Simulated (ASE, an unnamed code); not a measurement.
# R-3 (COD entry) BaTiB2O6, displaced supercell (120 atoms) in motion, part 2 of 3

Wanted: a short trajectory of R-3 (COD entry) BaTiB2O6, displaced supercell (120 atoms) with its pair distributions.

unnamed code; Kohn-Sham DFT, PBE, PAW (set soft_2), plane waves.

The cell: 12 Ba, 12 Ti, 24 B and 72 O. The Brillouin zone is sampled at Γ only, in a cell whose shortest periodic width is 9 Å. Spin–orbit coupling is left out.

So far. Step 2 (Single point at the start): The r.m.s. force component of 1.1 eV/Å and the pressure of 7.0 GPa set the starting point.

## 3. Dynamics started at 900 K

Without a thermostat the total energy must stay constant, which tests forces and time step. The time step is 1.0 fs.

Contents of input.yaml:

```yaml
crystal:
  lattice:
    - [10.041, -0.0502, 0.0]
    - [-5.06398, 8.72086, 0.0]
    - [0.0, 0.0, 16.3844]
  atoms:
    [... the 120 atom lines of step 2 ...]
kpoints:
  mp_grid: { grid: [1, 1, 1] }
hamiltonian:
  xc: pbe
scf:
  occupations: { method: fermi_dirac, width: 0.025 }
output:
  forces: true
  stress: true
md:
  timestep: 1.0
  n_steps: 160
  ensemble: nve
  temperature: 900
  initial_velocities: maxwell_boltzmann
  seed: 2284
```

Command:

```console
$ dft run input.yaml --threads 4 --pin off --max-ram 8192MiB --backend cpu --events-out ev --progress --plain --runs-dir out
```

Numbers of over 12 decimals in the logs are rounded to 6 here.

Output:

```text
Warning: md: disabling space-group detection — thermal motion breaks the input geometry's symmetry, so no spatial operation reduces the k-mesh or symmetrises the density; time reversal is kept, so that k and −k are solved as one point where they differ and the mesh holds both, and exact exchange and, on two spinor components, a DFT+U term hold to it where the run has them: [...]
Warning: output.stress: scf.convergence.dr2_threshold = 1e-7 eV (the SCF's general default) is looser than the 1.08e-8 eV advised for a printed stress (1e-10 eV for each atom of the cell: 120, of which 108 are counted). What an SCF threshold leaves in a stress goes as its square root, and in the free energy as the threshold itself, and one threshold admits the most on a small cell: [...]
[...]
Crystal: 120 atoms, lattice volume = 1430.554 Å³
Basis set: ecut = 420 eV, 27917 PW (Γ), exchange–correlation on 144×144×240 points (8 copies of the dense FFT grid, shifted against one another)
Bands: 504, of which v1, the nominal top of the filled ones, is band 384 counted from 1 (383 counted from 0)
Symmetry: 1 space group operations
k-points: 1
[...]
SCF iter   1: F=—  HF=-146140.653870 eV  |F-HF|=—  |Δ(HF+E_count)|=         —  Δρ=3.44e-3  dr2=1.74e-1  ethr=1.77e-3  ⟨swp⟩=6.0  Hψ=2168  notcnv=0  defer=73
[...]
SCF iter  10: F=-146140.650558 eV  HF=-146140.650558 eV  |F-HF|=9.87e-9  |Δ(HF+E_count)|=   4.30e-8  Δρ=1.43e-6  dr2=2.88e-8  ethr=1.30e-11  ⟨swp⟩=4.0  Hψ=1449  notcnv=0
SCF 1 converged in 10 iterations: F = -146140.650558 eV  dr2 = 2.88e-8
[...]
md step     0: t =     0.00 fs  T =   900.0 K  F+E_penalty+E_count = -146140.65055777 eV  E_kin = 13.843746 eV  conserved = -146126.80681188 eV  P_inst = 8.0757 GPa  (10 SCF iters)
[... from here on, the SCF cycles and remarks between the steps are left out ...]
md step     1: t =     1.00 fs  T =   893.6 K  F+E_penalty+E_count = -146140.55074625 eV  E_kin = 13.745431 eV  conserved = -146126.80531509 eV  P_inst = 7.9608 GPa  (9 SCF iters)
md step     2: t =     2.00 fs  T =   882.6 K  F+E_penalty+E_count = -146140.38112748 eV  E_kin = 13.576706 eV  conserved = -146126.80442122 eV  P_inst = 7.8306 GPa  (9 SCF iters)
md step     3: t =     3.00 fs  T =   867.9 K  F+E_penalty+E_count = -146140.15439870 eV  E_kin = 13.350166 eV  conserved = -146126.80423282 eV  P_inst = 7.6898 GPa  (9 SCF iters)
md step     4: t =     4.00 fs  T =   849.5 K  F+E_penalty+E_count = -146139.87200920 eV  E_kin = 13.067553 eV  conserved = -146126.80445647 eV  P_inst = 7.5460 GPa  (9 SCF iters)
md step     5: t =     5.00 fs  T =   827.2 K  F+E_penalty+E_count = -146139.52844213 eV  E_kin = 12.723803 eV  conserved = -146126.80463913 eV  P_inst = 7.4091 GPa  (6 SCF iters)
md step     6: t =     6.00 fs  T =   800.5 K  F+E_penalty+E_count = -146139.11818605 eV  E_kin = 12.313784 eV  conserved = -146126.80440162 eV  P_inst = 7.2886 GPa  (4 SCF iters)
md step     7: t =     7.00 fs  T =   769.6 K  F+E_penalty+E_count = -146138.64213001 eV  E_kin = 11.838654 eV  conserved = -146126.80347622 eV  P_inst = 7.1918 GPa  (4 SCF iters)
md step     8: t =     8.00 fs  T =   735.3 K  F+E_penalty+E_count = -146138.11230409 eV  E_kin = 11.310620 eV  conserved = -146126.80168435 eV  P_inst = 7.1224 GPa  (5 SCF iters)
md step     9: t =     9.00 fs  T =   699.2 K  F+E_penalty+E_count = -146137.55474444 eV  E_kin = 10.755693 eV  conserved = -146126.79905165 eV  P_inst = 7.0795 GPa  (4 SCF iters)
md step    10: t =    10.00 fs  T =   664.0 K  F+E_penalty+E_count = -146137.00894916 eV  E_kin = 10.212998 eV  conserved = -146126.79595103 eV  P_inst = 7.0581 GPa  (9 SCF iters)
md step    11: t =    11.00 fs  T =   632.5 K  F+E_penalty+E_count = -146136.52189116 eV  E_kin = 9.728783 eV  conserved = -146126.79310778 eV  P_inst = 7.0500 GPa  (5 SCF iters)
md step    12: t =    12.00 fs  T =   607.6 K  F+E_penalty+E_count = -146136.13680671 eV  E_kin = 9.345455 eV  conserved = -146126.79135203 eV  P_inst = 7.0466 GPa  (5 SCF iters)
md step    13: t =    13.00 fs  T =   590.9 K  F+E_penalty+E_count = -146135.88059244 eV  E_kin = 9.089373 eV  conserved = -146126.79121924 eV  P_inst = 7.0410 GPa  (5 SCF iters)
md step    14: t =    14.00 fs  T =   582.7 K  F+E_penalty+E_count = -146135.75563563 eV  E_kin = 8.962962 eV  conserved = -146126.79267388 eV  P_inst = 7.0293 GPa  (5 SCF iters)
md step    15: t =    15.00 fs  T =   581.5 K  F+E_penalty+E_count = -146135.74024269 eV  E_kin = 8.945111 eV  conserved = -146126.79513127 eV  P_inst = 7.0109 GPa  (5 SCF iters)
md step    16: t =    16.00 fs  T =   585.1 K  F+E_penalty+E_count = -146135.79727888 eV  E_kin = 8.999510 eV  conserved = -146126.79776909 eV  P_inst = 6.9871 GPa  (4 SCF iters)
md step    17: t =    17.00 fs  T =   590.7 K  F+E_penalty+E_count = -146135.88651221 eV  E_kin = 9.086622 eV  conserved = -146126.79989042 eV  P_inst = 6.9591 GPa  (4 SCF iters)
md step    18: t =    18.00 fs  T =   596.4 K  F+E_penalty+E_count = -146135.97522017 eV  E_kin = 9.174067 eV  conserved = -146126.80115339 eV  P_inst = 6.9269 GPa  (4 SCF iters)
md step    19: t =    19.00 fs  T =   600.8 K  F+E_penalty+E_count = -146136.04344887 eV  E_kin = 9.241808 eV  conserved = -146126.80164087 eV  P_inst = 6.8886 GPa  (5 SCF iters)
md step    20: t =    20.00 fs  T =   603.4 K  F+E_penalty+E_count = -146136.08293176 eV  E_kin = 9.281162 eV  conserved = -146126.80176970 eV  P_inst = 6.8413 GPa  (10 SCF iters)
md step    21: t =    21.00 fs  T =   603.9 K  F+E_penalty+E_count = -146136.09100916 eV  E_kin = 9.288962 eV  conserved = -146126.80204717 eV  P_inst = 6.7821 GPa  (5 SCF iters)
md step    22: t =    22.00 fs  T =   602.0 K  F+E_penalty+E_count = -146136.06327127 eV  E_kin = 9.260533 eV  conserved = -146126.80273861 eV  P_inst = 6.7090 GPa  (4 SCF iters)
md step    23: t =    23.00 fs  T =   597.2 K  F+E_penalty+E_count = -146135.98989652 eV  E_kin = 9.186266 eV  conserved = -146126.80363063 eV  P_inst = 6.6218 GPa  (5 SCF iters)
[...]
md step   153: t =   153.00 fs  T =   620.3 K  F+E_penalty+E_count = -146136.33833079 eV  E_kin = 9.540851 eV  conserved = -146126.79747933 eV  P_inst = 4.8612 GPa  (5 SCF iters)
md step   154: t =   154.00 fs  T =   620.8 K  F+E_penalty+E_count = -146136.34672457 eV  E_kin = 9.549398 eV  conserved = -146126.79732669 eV  P_inst = 4.8536 GPa  (5 SCF iters)
md step   155: t =   155.00 fs  T =   623.0 K  F+E_penalty+E_count = -146136.38068132 eV  E_kin = 9.583207 eV  conserved = -146126.79747448 eV  P_inst = 4.8655 GPa  (5 SCF iters)
md step   156: t =   156.00 fs  T =   626.7 K  F+E_penalty+E_count = -146136.43750789 eV  E_kin = 9.639536 eV  conserved = -146126.79797149 eV  P_inst = 4.9004 GPa  (5 SCF iters)
md step   157: t =   157.00 fs  T =   631.3 K  F+E_penalty+E_count = -146136.50954664 eV  E_kin = 9.710774 eV  conserved = -146126.79877281 eV  P_inst = 4.9608 GPa  (4 SCF iters)
md step   158: t =   158.00 fs  T =   636.2 K  F+E_penalty+E_count = -146136.58507886 eV  E_kin = 9.785437 eV  conserved = -146126.79964183 eV  P_inst = 5.0481 GPa  (4 SCF iters)
md step   159: t =   159.00 fs  T =   640.5 K  F+E_penalty+E_count = -146136.65191397 eV  E_kin = 9.851682 eV  conserved = -146126.80023211 eV  P_inst = 5.1619 GPa  (5 SCF iters)
md step   160: t =   160.00 fs  T =   643.7 K  F+E_penalty+E_count = -146136.70239365 eV  E_kin = 9.902100 eV  conserved = -146126.80029377 eV  P_inst = 5.2998 GPa  (9 SCF iters)
SCF converged after 9 iterations
Free energy (F): -146136.702394 eV
[...]
Internal energy: -146136.702394 eV  (E = F + TS)
E sigma→0 (E₀):  -146136.702394 eV
Fermi energy:    8.081347 eV
[...]
--- Forces (eV/Å), atoms counted from 1 ---
  atom   1  Ba    -0.05388156     0.08696723    -0.29554178
  atom   2  Ba     0.39990960    -0.75979212     0.12269932
  atom   3  Ba     0.17580279     0.25584516     0.01078438
  atom   4  Ti    -2.68594819     1.66792077     1.19957869
  atom   5  Ti     1.25665451    -1.73870549    -1.03804986
  atom   6  Ti    -0.35499871     1.45100972    -0.20524446
  atom   7  B      2.36860495    -2.17784756     1.18732677
  atom   8  B      0.27888144    -1.39544547     0.18090578
  atom   9  B     -1.32739308    -0.24550929    -0.56348112
  atom  10  B     -1.19204388     0.30669733     0.57877803
  atom  11  B      2.31758205    -3.59566504     1.17261049
  atom  12  B     -1.65953289     1.70416582     0.53060298
  atom  13  O      0.14945264     1.70796335    -0.59320468
  atom  14  O      0.99627528     0.78620564    -0.48318832
[...]
atom 119  O      0.83214385    -0.20730021     1.51703799
  atom 120  O      0.21628015     0.00946325     0.75993114
  max |Σ_I F_I| component: 7.28e-5 eV/Å
--- Stress (GPa, compression-positive) ---
        3.379561       0.864433      -1.133275
        0.864421       6.364704       0.056517
       -1.133275       0.056521       3.918398
  P = ⅓ Tr σ = 4.5542 GPa (45.542 kbar)
--- MD trajectory: 160 steps, t = 0.0 → 160.0 fs ---
  final state: T = 643.7 K   F+E_penalty+E_count = -146136.70239365 eV   E_kin = 9.902100 eV
  conserved energy: peak-to-peak 1.559e-2 eV (1.299e-4 eV/atom) over 160.0 fs
```

Wall time 34 min (4 threads of Arm Neoverse V2, shared host); peak memory 2.5 GiB.

The program notes that the SCF threshold is loose for the stress and it switched symmetry off.

The trajectory, sampled:

| time (fs) | T (K) | potential (meV/atom) | conserved (meV/atom) |
| --- | --- | --- | --- |
| 0.0 | 900 | 0.0 | 0.00 |
| 11.0 | 632 | 34.4 | 0.11 |
| 21.0 | 604 | 38.0 | 0.04 |
| 32.0 | 489 | 52.8 | 0.07 |
| 43.0 | 527 | 48.0 | 0.09 |
| 53.0 | 676 | 28.8 | 0.03 |
| 64.0 | 596 | 39.1 | 0.08 |
| 75.0 | 619 | 36.0 | 0.04 |
| 85.0 | 506 | 50.6 | 0.09 |
| 96.0 | 579 | 41.2 | 0.05 |
| 107.0 | 606 | 37.7 | 0.03 |
| 117.0 | 621 | 35.8 | 0.07 |
| 128.0 | 608 | 37.5 | 0.06 |
| 139.0 | 613 | 36.8 | 0.05 |
| 149.0 | 628 | 34.9 | 0.05 |
| 160.0 | 644 | 32.9 | 0.05 |

Mean square displacement from the first frame to the last: Ba 0.044 Å², Ti 0.030 Å², B 0.027 Å², O 0.054 Å².

The mean square displacement by time lag:

| time lag (fs) | B (Å²) | Ba (Å²) | O (Å²) | Ti (Å²) |
| --- | --- | --- | --- | --- |
| 1.0 | 1.6e-4 | 6.5e-6 | 9.7e-5 | 3.2e-5 |
| 4.0 | 0.00244 | 1.0e-4 | 0.00151 | 5.0e-4 |
| 7.0 | 0.00682 | 3.1e-4 | 0.00445 | 0.00149 |
| 14.0 | 0.0188 | 0.00119 | 0.0153 | 0.00553 |
| 17.0 | 0.0225 | 0.00172 | 0.0208 | 0.00783 |
| 20.0 | 0.0250 | 0.00233 | 0.0265 | 0.0104 |
| 24.0 | 0.0274 | 0.00326 | 0.0341 | 0.0140 |
| 27.0 | 0.0291 | 0.00404 | 0.0397 | 0.0168 |
| 33.0 | 0.0332 | 0.00575 | 0.0511 | 0.0224 |
| 37.0 | 0.0356 | 0.00698 | 0.0584 | 0.0258 |
| 40.0 | 0.0364 | 0.00795 | 0.0637 | 0.0282 |
| 43.0 | 0.0364 | 0.00895 | 0.0686 | 0.0303 |
| 47.0 | 0.0355 | 0.0103 | 0.0745 | 0.0327 |
| 53.0 | 0.0358 | 0.0124 | 0.0818 | 0.0352 |
| 56.0 | 0.0377 | 0.0135 | 0.0847 | 0.0359 |
| 60.0 | 0.0418 | 0.0150 | 0.0881 | 0.0364 |
| 63.0 | 0.0453 | 0.0161 | 0.0901 | 0.0364 |
| 66.0 | 0.0483 | 0.0172 | 0.0919 | 0.0362 |
| 73.0 | 0.0502 | 0.0199 | 0.0946 | 0.0352 |
| 76.0 | 0.0487 | 0.0210 | 0.0952 | 0.0346 |
| 80.0 | 0.0453 | 0.0225 | 0.0951 | 0.0337 |

Over the second half of 160 fs the temperature averages 596 K, rising from about 548 to 629 K (means over the first and last quarter of that half). The conserved energy stays within 0.13 meV/atom, peak to peak. From first frame to last O has the largest mean square displacement, 0.054 Å² at the end; the farthest move is 0.44 Å. The mean temperature of 596 K lies well off the 900 K of the input: without a thermostat, part of the starting kinetic energy flows into potential energy (about half from a start near a minimum). The count of bonds goes from 288 in the first frame to 290 in the last, by one set of cutoffs: 0 pairs passed out of them and 2 came within. The run spans 0.16 ps, too short for its means to be equilibrium values.

## 4. Distances and neighbours late in the run

The g(r) is a mean over the second half; what follows it is taken at the last frame.

Bonds before and after, by the cutoffs listed below:

| pair | bonds before | bonds after | mean before (Å) | mean after (Å) | spread before (Å) | spread after (Å) |
| --- | --- | --- | --- | --- | --- | --- |
| O-B | 72 | 72 | 1.371 | 1.382 | 0.044 | 0.044 |
| O-Ba | 144 | 146 | 2.971 | 2.980 | 0.138 | 0.260 |
| O-Ti | 72 | 72 | 1.927 | 1.964 | 0.039 | 0.087 |

Density 4.22 g/cm³, 11.92 Å³ an atom.

Mean of 15 frames. g(r), total and by pair (bins of 0.2 Å):

| r (Å) | total | O-O | O-B | O-Ba | O-Ti | B-B | B-Ba |
| --- | --- | --- | --- | --- | --- | --- | --- |
| 1.20 | 0.06 | 0.00 | 0.26 | 0.00 | 0.00 | 0.00 | 0.00 |
| 1.40 | 2.90 | 0.00 | 12.06 | 0.00 | 0.00 | 0.00 | 0.00 |
| 1.60 | 0.03 | 0.00 | 0.14 | 0.00 | 0.00 | 0.00 | 0.00 |
| 1.80 | 0.37 | 0.00 | 0.00 | 0.00 | 3.09 | 0.00 | 0.00 |
| 2.00 | 1.00 | 0.00 | 0.00 | 0.00 | 8.35 | 0.00 | 0.00 |
| 2.20 | 0.20 | 0.27 | 0.00 | 0.00 | 0.86 | 0.00 | 0.00 |
| 2.40 | 0.91 | 2.49 | 0.00 | 0.12 | 0.00 | 0.00 | 0.00 |
| 2.60 | 0.75 | 1.29 | 0.05 | 2.22 | 0.00 | 0.00 | 0.00 |
| 2.80 | 1.34 | 2.25 | 0.25 | 3.83 | 0.00 | 0.00 | 0.00 |
| 3.00 | 1.06 | 1.07 | 0.62 | 1.92 | 0.00 | 0.00 | 0.52 |
| 3.20 | 1.17 | 0.55 | 1.10 | 1.57 | 0.02 | 0.05 | 5.62 |
| 3.40 | 0.92 | 0.36 | 1.60 | 0.87 | 0.27 | 0.95 | 5.45 |
| 3.60 | 1.07 | 0.61 | 2.11 | 0.46 | 0.94 | 2.48 | 1.94 |
| 3.80 | 1.37 | 1.24 | 1.79 | 0.46 | 1.71 | 1.73 | 1.56 |
| 4.00 | 1.33 | 1.54 | 0.92 | 0.81 | 1.73 | 0.24 | 0.92 |
| 4.20 | 0.97 | 0.99 | 0.65 | 1.07 | 1.54 | 1.37 | 0.11 |
| 4.40 | 0.77 | 0.76 | 0.17 | 1.65 | 1.04 | 1.69 | 0.00 |
| 4.60 | 0.76 | 0.68 | 0.63 | 1.76 | 0.97 | 0.57 | 0.00 |
| 4.80 | 0.91 | 0.80 | 1.54 | 1.01 | 0.50 | 0.81 | 0.00 |
| 5.00 | 1.29 | 1.34 | 1.76 | 0.48 | 0.60 | 3.53 | 0.00 |
| 5.20 | 0.80 | 0.94 | 0.90 | 0.45 | 0.72 | 1.31 | 0.00 |
| 5.40 | 0.69 | 0.97 | 0.51 | 1.03 | 0.74 | 0.03 | 0.00 |
| 5.60 | 0.85 | 1.04 | 0.68 | 1.02 | 1.46 | 0.00 | 0.09 |
| 5.80 | 0.96 | 1.06 | 1.04 | 0.54 | 1.27 | 0.08 | 0.95 |
| 6.00 | 1.06 | 1.14 | 1.16 | 0.27 | 0.71 | 1.36 | 2.23 |
| 6.20 | 1.23 | 1.21 | 1.12 | 0.56 | 0.50 | 3.14 | 3.88 |
| 6.40 | 1.17 | 1.03 | 0.90 | 0.94 | 1.32 | 1.18 | 3.13 |
| 6.60 | 1.13 | 0.93 | 0.81 | 1.50 | 1.57 | 0.87 | 0.74 |

Bonds by pair of elements; cutoffs follow the first minimum of g(r), held within bounds set by covalent radii, and pairs that aren't listed don't count as bonded:

| pair A-B | cutoff (Å) | bonds | mean length (Å) | spread (Å) | shortest (Å) | B about A | A about B |
| --- | --- | --- | --- | --- | --- | --- | --- |
| O-B | 1.83 | 72 | 1.38 | 0.044 | 1.30 | 1 | 3 |
| O-Ba | 3.73 | 146 | 2.98 | 0.26 | 2.50 | 2.03 | 12.2 |
| O-Ti | 2.64 | 72 | 1.96 | 0.087 | 1.81 | 1 | 6 |

How many atoms have how many bonded neighbours:

| element | mean | 3 | 4 | 5 | 6 | 12 | 13 |
| --- | --- | --- | --- | --- | --- | --- | --- |
| B | 3 | 24 | 0 | 0 | 0 | 0 | 0 |
| Ba | 12.2 | 0 | 0 | 0 | 0 | 10 | 2 |
| O | 4.03 | 0 | 70 | 2 | 0 | 0 | 0 |
| Ti | 6 | 0 | 0 | 0 | 12 | 0 | 0 |

Bond angles (no mean is given where the spread exceeds 20°):

| angle | count | mean (°) | spread (°) |
| --- | --- | --- | --- |
| O-Ti-O | 180 | - | - |
| B-O-Ba | 146 | 93 | 9.9 |
| Ba-O-Ti | 146 | 106 | 8.9 |
| Ba-O-Ba | 76 | 116 | 6.7 |
| B-O-Ti | 72 | 136 | 8.2 |

Oxygen atoms by the number of network formers (Si, P, Ge, B, Al, As, Ga) bound to them:

| network formers bound to O | O atoms | per cent |
| --- | --- | --- |
| 0 | 0 | 0 |
| 1 | 72 | 100 |

Network units: each former by its oxygen neighbours and how many of them bridge to another former:

| former | O neighbours | bridging O | atoms |
| --- | --- | --- | --- |
| B | 3 | 0 | 24 |

Bond length by coordination (bonds to H left out):

| element | coordination | atoms | mean bond length (Å) |
| --- | --- | --- | --- |
| Ba | 12 | 10 | 2.97 |
| Ba | 13 | 2 | 3.02 |
| O | 4 | 70 | 2.32 |
| O | 5 | 2 | 2.69 |

Rings of the network by King's shortest-path rule, up to 12 atoms, one path for each pair of neighbours; H, halogens, alkali and alkaline-earth atoms are left out, and the last column divides by all other atoms, bonded or not:

| ring size (atoms) | rings | per network atom |
| --- | --- | --- |
| 8 | 36 | 0.333 |
| 12 | 52 | 0.481 |

For some of the pairs, g(r) has its first main peak near 1.38 Å (O-B), 2.76 Å (O-Ba), 1.94 Å (O-Ti), 3.71 Å (B-B) and 3.29 Å (B-Ba). With the cutoffs above, all B atoms have 3, 83 % of Ba atoms have 12, 97 % of O atoms have 4 and all Ti atoms have 6 bonded neighbours. Counting bonds to B alone, not to Ti, 0 % of the oxygens join two of these atoms and 100 % one. The commonest B unit has 3 oxygens, 0 of them shared with other formers (24 of 24 atoms). Rings of 12 atoms are the most common (59 % of those counted); sizes run from 8 to 12, where the search stops.

[end of part 2 of 3]

[Logs are printed without paths, hosts, clocks, repeated set-up lines and the standing remarks that a program may print on its own settings, such as how far it seeks lower states.]

[Hosts, paths, dates, database ids (printed as entryN), source tags and the programs' standing remarks are cut or masked in the printed files.]
